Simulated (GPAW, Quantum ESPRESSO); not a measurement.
# Be (Im-3m): the Be K absorption edge, part 2 of 4

Aim: the Be K edge of Be (Im-3m) by two routes, a Lanczos recursion (XSpectra) and a sum over empty bands (GPAW), to see which features are robust.

Quantum ESPRESSO 7.5 and GPAW 26.7.0; core-hole supercells, plane-wave PAW LDA.

So far. Step 2 (The field without a hole (Quantum ESPRESSO)): The mesh shows no gap, so the system is treated as a metal and the core electron is put at the Fermi level (neutral cell). Step 3 (Spectrum without a core hole, Be atom 1 (Quantum …): Main maxima below 24 eV (height): 2.8 eV (0.58), 7.1 eV (0.93), 8.6 eV (0.98), 10.3 eV (1.22), 11.6 eV (1.48), 13.5 eV (1.49) and 16.3 eV (2.07). A K edge sees empty p states on the absorber.

This is not the structure that Be takes at ambient pressure and room temperature (hexagonal, No. 194); it is a model or a phase of other conditions.

## Step 7: Supercell with XCH, Be atom 1 (Quantum ESPRESSO)

Level of this step: plane-wave PAW DFT, LDA, scalar-relativistic, self-consistent field (Quantum ESPRESSO).

The holes are 5.5 Å apart. The excited electron is kept in the cell, where it fills the lowest empty states and screens the hole.

File scf.in:

```
&control
   calculation='scf', prefix='x', pseudo_dir='../pp', outdir='tmp', tprnfor=.true.
/
&system
   ibrav=0, nat=15, ntyp=2, nbnd=20
   ecutwfc=40, ecutrho=220
   occupations='smearing', smearing='mv', degauss=0.015
/
&electrons
   conv_thr=1.5e-07, electron_maxstep=120
   mixing_beta=0.5
/
ATOMIC_SPECIES
Be0 1.0 Be.lda-n-kjpaw-1sch.UPF
Be 1.0 Be.lda-n-kjpaw.UPF
CELL_PARAMETERS angstrom
  3.75936285 -1.25312095 -3.75936285
  3.75936285 -3.75936285 1.25312095
  -3.75936285 -1.25312095 -3.75936285
ATOMIC_POSITIONS crystal
Be0  0.00000000 0.00000000 0.00000000
Be   0.26666667 0.20000000 0.13333333
Be   0.53333333 0.40000000 0.26666667
Be   0.13333333 0.60000000 0.06666667
Be   0.80000000 0.60000000 0.40000000
Be   0.66666667 0.00000000 0.33333333
Be   0.06666667 0.80000000 0.53333333
Be   0.40000000 0.80000000 0.20000000
Be   0.93333333 0.20000000 0.46666667
Be   0.20000000 0.40000000 0.60000000
Be   0.46666667 0.60000000 0.73333333
Be   0.33333333 0.00000000 0.66666667
Be   0.73333333 0.80000000 0.86666667
Be   0.60000000 0.20000000 0.80000000
Be   0.86666667 0.40000000 0.93333333
K_POINTS automatic
6 6 6 0 0 0
```

Launch:

```sh
OMP_NUM_THREADS=1 mpirun --oversubscribe --bind-to none -np 4 pw.x -nk 4 -in scf.in > scf.out
```

Numbers of over 12 decimals in the logs are rounded to 6 here.

Log:

```text
     [... banner and references ...]
[banner, memory and clock lines left out]
using ibrav=0 with symmetry is DISCOURAGED, use correct ibrav instead

     G-vector sticks info

     bravais-lattice index     =            0
     lattice parameter (alat)  =      10.3221  a.u.
     unit-cell volume          =     796.7587 (a.u.)^3
     number of atoms/cell      =           15
     number of atomic types    =            2
     number of electrons       =        31.00
     number of Kohn-Sham states=           20
     kinetic-energy cutoff     =      40.0000  Ry
     charge density cutoff     =     220.0000  Ry
     scf convergence threshold =      1.5E-07
     mixing beta               =       0.5000
     number of iterations used =            8  plain     mixing
     Exchange-correlation= SLA  PZ   NOGX NOGC
                           (   1   1   0   0   0   0   0)

     celldm(1)=  10.322114  celldm(2)=   0.000000  celldm(3)=   0.000000
     celldm(4)=   0.000000  celldm(5)=   0.000000  celldm(6)=   0.000000

     crystal axes: (cart. coord. in units of alat)
               a(1) = (   0.688247  -0.229416  -0.688247 )
               a(2) = (   0.688247  -0.688247   0.229416 )
               a(3) = (  -0.688247  -0.229416  -0.688247 )

     reciprocal axes: (cart. coord. in units 2 pi/alat)
               b(1) = (  0.726483  0.435890 -0.871780 )
               b(2) = ( -0.000000 -1.307670  0.435890 )
               b(3) = ( -0.726483 -0.871780 -0.435890 )

     PseudoPot. #1 for Be:     Pseudo is Projector augmented-wave + core cor, Zval =  3.0

     PseudoPot. #2 for Be:     Pseudo is Projector augmented-wave + core cor, Zval =  2.0

[...]
Davidson diagonalization with overlap
     ethr =  6.59E-08,  avg # of iterations =  3.5

     total energy              =     -97.35298456 Ry
     estimated scf accuracy    <       0.00000558 Ry

     iteration #  8     ecut=    40.00 Ry     beta= 0.50
     Davidson diagonalization with overlap
     ethr =  1.80E-08,  avg # of iterations =  2.1

     End of self-consistent calculation

          k = 0.0000 0.0000 0.0000 (  3431 PWs)   bands (ev):

    -3.4475   1.2948   1.6730   1.7198   1.7198   2.1340   2.1592   2.1592
     2.1594   3.4850   3.4850   3.5516   3.7293   4.4628   4.6269  11.7985
    11.7986  11.9681  12.4517  12.4883

     [... bands of 35 further k-points ...]

     the Fermi energy is     8.9926 ev

!    total energy              =     -97.35298532 Ry
     total all-electron energy =      -429.573974 Ry
     estimated scf accuracy    <       0.00000010 Ry
     smearing contrib. (-TS)   =      -0.00142288 Ry
     internal energy E=F+TS    =     -97.35156244 Ry

     The total energy is F=E-TS. E is the sum of the following terms:
     one-electron contribution =      32.30821404 Ry
     hartree contribution      =       0.35555693 Ry
     xc contribution           =     -25.26186660 Ry
     ewald contribution        =     -49.48922270 Ry
     one-center paw contrib.   =     -55.26424410 Ry

     convergence has been achieved in   8 iterations

     Forces acting on atoms (cartesian axes, Ry/au):

     atom    1 type  1   force =    -0.00000000   -0.00000000    0.00000000
     atom    2 type  2   force =    -0.01062033    0.01408671    0.00409181
     atom    3 type  2   force =     0.01062033    0.00409181   -0.01408671
[...]
atom   14 type  2   force =    -0.00000000   -0.00040926    0.00866499
     atom   15 type  2   force =    -0.01062033    0.00409181   -0.01408671

     Total force =     0.055417     Total SCF correction =     0.000165

     XML data file, charge density, pseudopotentials, collected wavefunctions
```

The job ended after 17 s (4 MPI ranks of Arm Neoverse V2, shared host; peak memory 0.09 GiB; 70 s of CPU time).

Energy with the hole: -5844.652 eV, cores included.

## Step 8: Spectrum with XCH, Be atom 1 (Quantum ESPRESSO)

The Lanczos recursion gives the spectrum without computing empty bands; each polarisation needs a run of its own on the full k mesh. xe0 is set between filled and empty states, and states below it are cut, here at the Fermi level, which holds the excited electron. The file of filecore holds the core orbital, taken from the hole-free data set.

File xspectra.in:

```
&input_xspectra
   calculation='xanes_dipole', edge='K'
   prefix='x', outdir='tmp', xiabs=1, xe0=8.9926
   xonly_plot=.false., x_save_file='xanes.sav'
   xniter=3000, xcheck_conv=20, xerror=0.005
   xcoordcrys=.false., xepsilon(1)=1, xepsilon(2)=0, xepsilon(3)=0
/
&plot
   xnepoint=413, xemin=-10, xemax=45, terminator=.true., cut_occ_states=.true.
   xgamma=0.4
/
&pseudos
   filecore='../Be.wfc'
/
&cut_occ
   cut_desmooth=0.1, cut_stepl=0.05, cut_stepu=0.05, cut_ierror=1e-5
/
8 8 8 0 0 0
```

xspectra_1.in, as its differences from xspectra.in of step 8:

```diff
@@ -5,3 +5,3 @@
    xniter=3000, xcheck_conv=20, xerror=0.005
-   xcoordcrys=.false., xepsilon(1)=1, xepsilon(2)=0, xepsilon(3)=0
+   xcoordcrys=.false., xepsilon(1)=0, xepsilon(2)=1, xepsilon(3)=0
 /
```

Launch:

```sh
OMP_NUM_THREADS=1 mpirun --oversubscribe --bind-to none -np 4 xspectra.x -nk 4 -in xspectra.in > xspectra.out
```

Log:

```text
     [... banner and references ...]
Reading input_file

     calculation: xanes_dipole

     xepsilon  [cartesian coordinates]:   1.000000   0.000000   0.000000

     xonly_plot: FALSE
        => complete calculation: Lanczos + spectrum plot

     filecore (core-wavefunction file): ../Be.wfc

     main plot parameters:
        cut_occ_states: TRUE
        gamma_mode:  constant
        -> using xgamma [eV]:  0.40
        xemin [eV]: -10.00
        xemax [eV]:  45.00
        xnepoint:  413
        xe0 [eV]:   8.992600 (energy zero read in input file)

     WARNING: variable ef_r is obsolete

                      Reading SCF save directory: x.save

     tmp/x.save/

     Exchange-correlation= PZ
                           (   1   1   0   0   0   0   0)

     G-vector sticks info

                           Getting the Fermi energy

     From SCF save directory:
        ehomo [eV]:    9.3509 (highest occupied level)
        elumo [eV]:    9.3594 (lowest occupied level)
        ef    [eV]:    9.3509

     -> ef (in eV) will be written in x_save_file

                           Energy zero of the spectrum

     -> ef will NOT be used as energy zero of the spectrum
       (because xe0 read in input file)

     G-vector sticks info

     bravais-lattice index     =            0
     lattice parameter (alat)  =      10.3221  a.u.
     unit-cell volume          =     796.7587 (a.u.)^3
     number of atoms/cell      =           15
     number of atomic types    =            2
     number of electrons       =        31.00
     number of Kohn-Sham states=           20
     kinetic-energy cutoff     =      40.0000  Ry
     charge density cutoff     =     220.0000  Ry
     Exchange-correlation= PZ
                           (   1   1   0   0   0   0   0)

     celldm(1)=  10.322114  celldm(2)=   0.000000  celldm(3)=   0.000000
     celldm(4)=   0.000000  celldm(5)=   0.000000  celldm(6)=   0.000000

     crystal axes: (cart. coord. in units of alat)
               a(1) = (   0.688247  -0.229416  -0.688247 )
               a(2) = (   0.688247  -0.688247   0.229416 )
               a(3) = (  -0.688247  -0.229416  -0.688247 )

     reciprocal axes: (cart. coord. in units 2 pi/alat)
               b(1) = (  0.726483  0.435890 -0.871780 )
               b(2) = (  0.000000 -1.307670  0.435890 )
               b(3) = ( -0.726483 -0.871780 -0.435890 )

     PseudoPot. #1 for Be:     Pseudo is Projector augmented-wave + core cor, Zval =  3.0

     PseudoPot. #2 for Be:     Pseudo is Projector augmented-wave + core cor, Zval =  2.0

     atomic species   valence    mass     pseudopotential
     Be0               3.00     1.00000     Be( 1.00)
     Be                2.00     1.00000     Be( 1.00)

      8 Sym. Ops., with inversion, found

   Cartesian axes

     site n.     atom                  positions (alat units)
         1        Be0    tau(   1) = (   0.0000000  -0.0000000   0.0000000  )
         2        Be     tau(   2) = (   0.2294157  -0.2294157  -0.2294157  )
         3        Be     tau(   3) = (   0.4588315  -0.4588315  -0.4588315  )
         4        Be     tau(   4) = (   0.4588315  -0.4588315  -0.0000000  )
         5        Be     tau(   5) = (   0.6882472  -0.6882472  -0.6882472  )
         6        Be     tau(   6) = (   0.2294157  -0.2294157  -0.6882472  )
[...]
13        Be     tau(  13) = (   0.4588315  -0.9176629  -0.9176629  )
        14        Be     tau(  14) = (  -0.0000000  -0.4588315  -0.9176629  )
        15        Be     tau(  15) = (   0.2294157  -0.6882472  -1.1470787  )

     number of k points=   512  Marzari-Vanderbilt smearing, width (Ry)=  0.0150

     Number of k-points >= 100: set verbosity='high' to print them.

     Dense  grid:    43821 G-vectors     FFT dimensions: (  50,  50,  50)

     Smooth grid:    27289 G-vectors     FFT dimensions: (  45,  45,  45)

     The potential is recalculated from file :
     tmp/x.save/charge-density

     Starting wfcs are   60 atomic wfcs
     Checking if some PAW data can be deallocated...

               Reading core wavefunction file for the absorbing atom

     ../Be.wfc successfully read

                              Attributing the PAW radii
                     for the absorbing atom [units: Bohr radius]

        PAW proj 1: r_paw(l= 0)= 2.70  (1.5*r_cut)
        PAW proj 2: r_paw(l= 0)= 2.70  (1.5*r_cut)
        PAW proj 3: r_paw(l= 1)= 2.70  (1.5*r_cut)
        PAW proj 4: r_paw(l= 1)= 2.70  (1.5*r_cut)

        NB: The calculation will not necessary use all these r_paw values.
            - For a edge in the electric-dipole approximation,
              only the r_paw(l=1) values are used.
            - For a K edge in the electric-quadrupole approximation,
              only the r_paw(l=2) values are used.

            - For a L2 or L3 edge in the electric-quadrupole approximation,

              all projectors (s, p and d) are used.

                          Starting XANES calculation
                     in the electric dipole approximation

     Method of calculation based on the Lanczos recursion algorithm
        - STEP 1: Construction of a kpoint-dependent Lanczos basis,
          in which the Hamiltonian is tridiagonal (each 'iter'
          corresponds to the calculation of one more Lanczos vector)
        - STEP 2: Calculation of the cross-section as a continued fraction
          averaged over the k-points.

     ... Begin STEP 1 ...

        Radial transition matrix element(s) used in the calculation of the
        initial vector of the Lanczos basis (|tilde{phi}_abs> normalized)
        | For PAW proj. (l=1) #1: radial matrix element =   0.376091870
        | For PAW proj. (l=1) #2: radial matrix element =   0.291512799

NB: the   128 k-point are not all listed below because npool=  4
        |-------------------------------------------------------------
        ! k-point #     1:  ( 0.0000,  0.0000,  0.0000),  0.0039,   1
        |-------------------------------------------------------------
 okvan= T
        |   Norm of the initial Lanczos vector: 0.42073766E+00
        |   Estimated error at iter     20:   1.01002141
        |   Estimated error at iter     40:   0.63340671
        |   Estimated error at iter     60:   0.24850585
        |   Estimated error at iter     80:   0.16703608
        |   Estimated error at iter    100:   0.01866910
        !   => CONVERGED at iter    120 with error=  0.00253048
        |-------------------------------------------------------------
        ! k-point #     2:  (-0.0908, -0.1090, -0.0545),  0.0039,   1
        |-------------------------------------------------------------
 okvan= T
        |   Norm of the initial Lanczos vector: 0.42063914E+00
[...]
!   => CONVERGED at iter    280 with error=  0.00465390
        |-------------------------------------------------------------
     [... 125 further k-points ...]
        ! k-point #   128:  (-0.5449, -1.8525, -0.1090),  0.0039,   1
        |-------------------------------------------------------------
 okvan= T
        |   Norm of the initial Lanczos vector: 0.42062539E+00
[...]
|   Estimated error at iter    320:   0.00915639
        |   Estimated error at iter    340:   0.01061717
        |   Estimated error at iter    360:   0.00980242
        !   => CONVERGED at iter    380 with error=  0.00263006

     Results of STEP 1 successfully written in x_save_file
     x_save_file name:
     ->  xanes.sav
     x_save_file version:  2

     ... End STEP 1 ...

     ... Begin STEP 2 ...

     The spectrum is calculated using the following parameters:
        xe0 [eV]:    8.9926
        the occupied states are elimintate from the spectrum
        xemin [eV]: -10.00
        xemax [eV]:  45.00
        xnepoint:  413
        constant broadening parameter [eV]:    0.400
        Core level energy [eV]:  -111.5
         (from electron binding energy of neutral atoms in X-ray data booklet)

     Cross-section successfully written in xanes.dat

     ... End STEP 2 ...

                                END JOB XSpectra
```

Elapsed: 5 min, on 4 MPI ranks; peak memory 0.1 GiB; 20 min of CPU time.

The Be K spectrum, Be atom 1, excited-electron core hole (neutral cell) (energy from the energy zero of the input (xe0, at the border of filled and empty states); intensity scaled to a mean of 1 over the first 20 eV; the points at xe0, where the cut of filled states can leave a spike, are interpolated):

```tsv
E (eV)	intensity
-2.0	0.06
-1.5	0.08
-1.0	0.13
-0.5	0.23
0.0	0.56
0.5	0.87
1.0	0.94
1.5	0.97
2.0	0.96
2.5	1.01
3.0	1.10
3.5	1.19
4.0	1.26
4.5	1.30
5.0	1.25
5.5	1.16
6.0	1.14
6.5	1.15
7.0	1.14
7.5	1.19
8.0	1.21
8.5	1.24
9.0	1.33
9.5	1.44
10.0	1.51
10.5	1.56
11.0	1.51
11.5	1.26
12.0	1.12
12.5	1.09
13.0	1.07
13.5	1.07
14.0	1.06
14.5	1.06
15.0	0.98
15.5	0.88
16.0	0.77
16.5	0.68
17.0	0.56
17.5	0.47
18.0	0.37
18.5	0.27
19.0	0.22
19.5	0.21
20.0	0.22
20.5	0.23
21.0	0.25
21.5	0.28
22.0	0.33
22.5	0.35
23.0	0.41
23.5	0.48
24.0	0.55
24.5	0.67
25.0	0.83
25.5	0.86
26.0	0.80
26.5	0.72
27.0	0.66
27.5	0.62
28.0	0.64
28.5	0.65
29.0	0.61
29.5	0.59
30.0	0.57
30.5	0.55
31.0	0.56
31.5	0.54
32.0	0.53
```

Main maxima below 24 eV (height): 4.7 eV (1.30), 10.6 eV (1.56) and 14.3 eV (1.08). 

The total-energy difference is 115.11 eV. One term is added: -4.44 eV, since the hole is spin-paired here and a spin-polarised one costs that much less in the free atom (computed apart). The photon energy is then 110.67 eV. The tabulated edge of the element is 111.5 eV. The functional leaves an error in such absolute values: in the free atom LDA prices this hole 1.6 eV below PBE (computed apart), and PBE is itself good to a few eV.

## Step 9: Another broadening

The final state's lifetime shortens with energy, so measured features broaden above the edge; the saved Lanczos coefficients are redrawn with a width that grows.

File xspectra_plot.in:

```
&input_xspectra
   calculation='xanes_dipole', edge='K'
   prefix='x', outdir='tmp', xiabs=1, xe0=8.9926
   xonly_plot=.true., x_save_file='xanes.sav'
   xniter=3000, xcheck_conv=20, xerror=0.005
   xcoordcrys=.false., xepsilon(1)=1, xepsilon(2)=0, xepsilon(3)=0
/
&plot
   xnepoint=413, xemin=-10, xemax=45, terminator=.true., cut_occ_states=.true.
   gamma_mode='variable', gamma_energy(1)=4, gamma_energy(2)=25, gamma_value(1)=0.3, gamma_value(2)=2.5
/
&pseudos
   filecore='../Be.wfc'
/
&cut_occ
   cut_desmooth=0.1, cut_stepl=0.05, cut_stepu=0.05, cut_ierror=1e-5
/
8 8 8 0 0 0
```

Launch:

```sh
OMP_NUM_THREADS=1 xspectra.x -in xspectra_plot.in > xspectra_plot.out
```

Log:

```text
     [... banner and references ...]
Reading input_file
     -------------------------------------------------------------------------

     calculation: xanes_dipole

     xonly_plot: TRUE
        => only the spectrum plot

     main plot parameters:
        cut_occ_states: TRUE
        gamma_mode:  variable
        -> first, constant up to point ( 4.00, 0.30) [eV]
        -> then, linear up to point (25.00, 2.50) [eV]
        -> finally, constant up to xemax
        xemin [eV]: -10.00
        xemax [eV]:  45.00
        xnepoint:  413
[...]
xemin [eV]: -10.00
        xemax [eV]:  45.00
        xnepoint:  413
        energy-dependent broadening parameter:
         -> first, constant up to point ( 4.00, 0.30) [eV]
         -> then, linear up to point (25.00, 2.50) [eV]
         -> finally, constant up to xemax
        Core level energy [eV]:  -111.5
         (from electron binding energy of neutral atoms in X-ray data booklet)

     Cross-section successfully written in xanes.dat

     -------------------------------------------------------------------------
                                END JOB XSpectra
     -------------------------------------------------------------------------
[key lines of the parts left out:]
Fermi level [eV]:   9.3509
```

Run time: 11 s. Hardware: 1 MPI rank; peak memory 0.06 GiB.

With a Lorentzian half width 0.3 eV up to 4 eV, rising linearly to 2.5 eV at 25 eV, the maxima are 1.6 eV (1.00), 4.6 eV (1.32) and 10.2 eV (1.38).

## Step 10: Ground state of the crystal (GPAW)

The second program starts from its own ground state, on the same cell and functional.

File scf.py:

```python
import numpy as np
from ase import Atoms
from ase.parallel import parprint, paropen
from gpaw import GPAW, PW, FermiDirac, Mixer, MixerDif, setup_paths
from gpaw.test import gen
setup_paths.insert(0, '.')
gen('Be', name='nch1s', xcname='LDA', corehole=(1, 0, 0), write_xml=True)
from gpaw.mpi import world
world.barrier()

atoms = Atoms('Be',
    cell=[[-1.25312095, 1.25312095, 1.25312095],
     [1.25312095, -1.25312095, 1.25312095],
     [1.25312095, 1.25312095, -1.25312095]],
    scaled_positions=[[0, 0, 0]],
    pbc=True)
atoms.calc = calc = GPAW(legacy_gpaw=True, mode=PW(500), xc='LDA', setups={0: 'nch1s'},
    kpts={'size': (14, 14, 14), 'gamma': True}, occupations=FermiDirac(0.05),
    charge=0, mixer=Mixer(0.1, 5, 50), maxiter=150,
    convergence={'density': 0.0001}, txt='scf.txt')
energy = atoms.get_potential_energy() + calc.get_reference_energy()
ef = calc.get_fermi_level()
out = dict(energy=energy, fermi=ef, forces=atoms.get_forces().tolist())
parprint(f'all-electron energy {energy:.4f} eV, Fermi level {ef:.4f} eV')
ev = np.array([[calc.get_eigenvalues(k, s) for k in range(len(calc.get_ibz_k_points()))] for s in range(calc.get_number_of_spins())])
out['homo'], out['lumo'], out['counts'] = ev[ev < ef].max(), ev[ev > ef].min(), sorted(set((ev < ef).sum((0, 2)).tolist()))
out['filled'] = (ev[:, 0] < ef).sum(1).tolist()
import json
with paropen('out.json', 'w') as f:
    json.dump(out, f)
```

Launch:

```sh
OMP_NUM_THREADS=1 mpirun -n 4 gpaw python scf.py
```

Log:

```text
Input parameters:
  convergence: {density: 0.0001}
  kpts: {gamma: True,
         size: (14, 14, 14)}
  maxiter: 150
  mixer: {backend: pulay,
          beta: 0.1,
          method: separate,
          nmaxold: 5,
          weight: 50}
  mode: {ecut: 500.0,
         name: pw}
  occupations: {fixmagmom: False,
                name: fermi-dirac,
                width: 0.05}
  setups: {0: nch1s}

Initialize ...

[...]
--------------------------------
2s(2) :    -0.205785     0.998227
*s    :     0.794215
2p(0) :    -0.077135     0.989984
*p    :     0.922865
*d    :     0.000000
--------------------------------

Diagonalizing with gridspacing h=0.050

state   all-electron     PAW
-------------------------------
2s:      -0.205785    -0.205855
2p:      -0.077135    -0.077225
*d:                    0.040062
*f:                    0.071942
-------------------------------
all-electron energy -397.3147 eV, Fermi level 8.2761 eV
[key lines of the parts left out:]
Converged after 7 iterations.
Dipole moment: (-0.000000, 0.000000, -0.000000) |e|*Ang
Free energy:     -4.126452
Fermi level: 8.27612
```

The mesh shows no gap, so the system is treated as a metal and the core electron is put at the Fermi level (neutral cell).

(Part 2 of 4 ends here.)

[Banner, clock and machine lines of the logs are left out without a mark of their own.]

[Logs are printed without paths, hosts, clocks, repeated set-up lines and the standing remarks that a program may print on its own settings, such as how far it seeks lower states.]

[Hosts, paths, dates, database ids (printed as entryN), source tags and the programs' standing remarks are cut or masked in the printed files.]

[Lists of maxima count a maximum above −3 eV only where it reaches 4 % of the highest in the window and stands out from its surroundings by 2 % of it (1.5 % where it reaches 55 %); shoulders and weaker maxima are passed over, and of the rest the first, up to two pre-edge ones and the few strongest are named.]
